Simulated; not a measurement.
# glassy 62SiO2-38Na2O (mol %): a classical model handed to DFT

How the cell was made: 96 atoms (20 Si, 24 Na, 52 O) placed at random at 2.48 g/cm^3, melted at 4000 K for 10 ps at fixed volume with the Morse and Coulomb pair potential with partial charges (Pedone, Malavasi, Menziani, Cormack and Segre, J. Phys. Chem. B 110, 11780 (2006)). Quenched from 4000 K to 300 K at 50 K/ps and fixed volume, held 10 ps at zero pressure. It then ran for 0.32 ps of ab initio molecular dynamics with the program (revPBE, PAW, plane waves); the last two thirds are averaged (107 frames, mean temperature 620 K). Composition: Si 20.8, Na 25.0, O 54.2 atom %, 96 atoms, 2.600 g/cm³.

The question is how far the functional moves the structure, and what X-rays and neutrons would then show.

The step of 1 fs has to resolve the fastest vibration, that of the lightest atoms and stiffest bonds. The volume is fixed, since the run is too short for a cell to find its own. One k-point, Γ, is the usual economy for a cell of this size. Smeared occupations keep the forces smooth should levels come near the Fermi energy.

The totals are in Faber–Ziman form. Below 4 Å⁻¹ the partials are summed on the cell's own reciprocal vectors (from 0.58 Å⁻¹) and folded with a Gaussian of σ = 0.13 Å⁻¹; above it they are transforms of g(r) out to 7.3 Å, tapered over the last 40 %. The fold lowers sharp peaks, and with so few vectors their positions are good to about 0.1 Å⁻¹. X-rays take neutral-atom form factors, neutrons coherent lengths (Si 4.15071, Na 3.63, O 5.8037 fm). G(r) = 4πrρ₀[g(r) − 1] carries the resolution of a Lorch-windowed transform up to 20 Å⁻¹. The patterns are simulated, not measured. The cell is small: beyond half the box only the part of each shell inside it is counted, and low-Q values rest on few vectors.

| pair | counted to (Å) | mean distance, DFT (Å) | neighbours, DFT |
| --- | --- | --- | --- |
| Si–O | 2.08 | 1.65 | 4.00 |
| Na–O | 3.30 | 2.58 | 6.09 |
| O–O | 3.06 | 2.71 | 5.14 |
| Si–Na | 4.46 | 3.50 | 7.06 |
| Si–Si | 3.52 | 3.10 | 2.81 |
| Na–Na | 3.90 | 3.29 | 4.97 |

Neighbours are of the second element around the first, counted to the first minimum of the DFT pair function.

| Q (Å⁻¹) | X-ray | neutron |
| --- | --- | --- |
| 1.0 | 0.11 | 0.15 |
| 1.3 | 0.20 | 0.23 |
| 1.6 | 0.65 | 0.69 |
| 1.9 | 0.78 | 0.68 |
| 2.2 | 1.11 | 0.70 |
| 2.5 | 0.97 | 0.90 |
| 2.8 | 0.79 | 1.02 |
| 3.1 | 0.79 | 1.05 |
| 3.4 | 0.87 | 1.03 |
| 3.7 | 0.88 | 0.85 |
| 4.0 | 0.94 | 0.81 |
| 4.3 | 1.13 | 0.92 |
| 4.6 | 1.26 | 1.08 |
| 4.9 | 1.24 | 1.22 |
| 5.2 | 1.13 | 1.30 |
| 5.5 | 1.02 | 1.24 |
| 5.8 | 0.94 | 1.04 |
| 6.1 | 0.93 | 0.85 |
| 6.4 | 0.95 | 0.79 |
| 6.7 | 0.91 | 0.79 |
| 7.0 | 0.83 | 0.83 |
| 7.3 | 0.84 | 0.94 |
| 7.6 | 0.96 | 1.07 |
| 7.9 | 1.07 | 1.13 |
| 8.2 | 1.12 | 1.10 |
| 8.5 | 1.14 | 1.06 |
| 8.8 | 1.13 | 1.04 |
| 9.1 | 1.09 | 1.03 |
| 9.4 | 1.02 | 1.03 |
| 9.7 | 0.95 | 1.01 |
| 10.0 | 0.91 | 0.98 |
| 10.3 | 0.90 | 0.94 |
| 10.6 | 0.92 | 0.92 |
| 10.9 | 0.95 | 0.92 |
| 11.2 | 0.96 | 0.94 |
| 11.5 | 0.98 | 0.98 |
| 11.8 | 1.03 | 1.04 |

Maxima of G(r), r in Å (Å⁻²): X-ray: 1.64 (2.21), 3.13 (1.03), 4.17 (0.64), 5.05 (0.00), 5.90 (0.54); neutron: 1.64 (1.80), 2.68 (1.85), 4.18 (0.41), 4.89 (0.32), 5.91 (0.40).

Bonded neighbours (only these pairs count: cutoffs Si–O 2.08 Å, Na–O 3.3 Å): Si: 4 100 %; Na: 4 3.1 %, 5 28 %, 6 36 %, 7 22 %, 8 8.6 %, 9 1.7 %; O: 2 1.3 %, 3 20 %, 4 35 %, 5 30 %, 6 11 %, 7 2.2 %. For Na–O g doesn't fall to zero at the cutoff, so those shares hang on where it is put. Bridging oxygens per network former of four or fewer bonds: Si: Q0 5.0 %, Q2 15 %, Q3 70 %, Q4 10 %. Oxygen by network formers bound (Si, B, P, Ge and Al count): one 46 %, two 54 %. O–Si–O peak at 110°, Si–O–Si peak at 134° and O–Na–O peak at 104°. These counts come from 15 frames.

**Reading.** The mean potential energy of the last third of the averaged stretch lies -9 meV an atom from that of the first third, so this is a relaxing sample and no equilibrium average. Anions around each cation, with the position of the first peak: Na 6.1 (Na–O 2.33 Å, to 3.30 Å, a soft count) and Si 4.0 (Si–O 1.64 Å, to 2.08 Å). The weights that differ most between the probes (X-ray, neutron): O–O 0.19 and 0.41, Si–Na 0.16 and 0.06 and Si–Si 0.09 and 0.03. So short a run can't rebuild the bonding pattern of the start.

Measured cost: 32 min on 4 threads of Arm Neoverse V2, shared host (dynamics of 320 steps, revPBE, Na6Si5O13, 96 atoms, k-mesh 1×1×1, cutoff 420 eV).
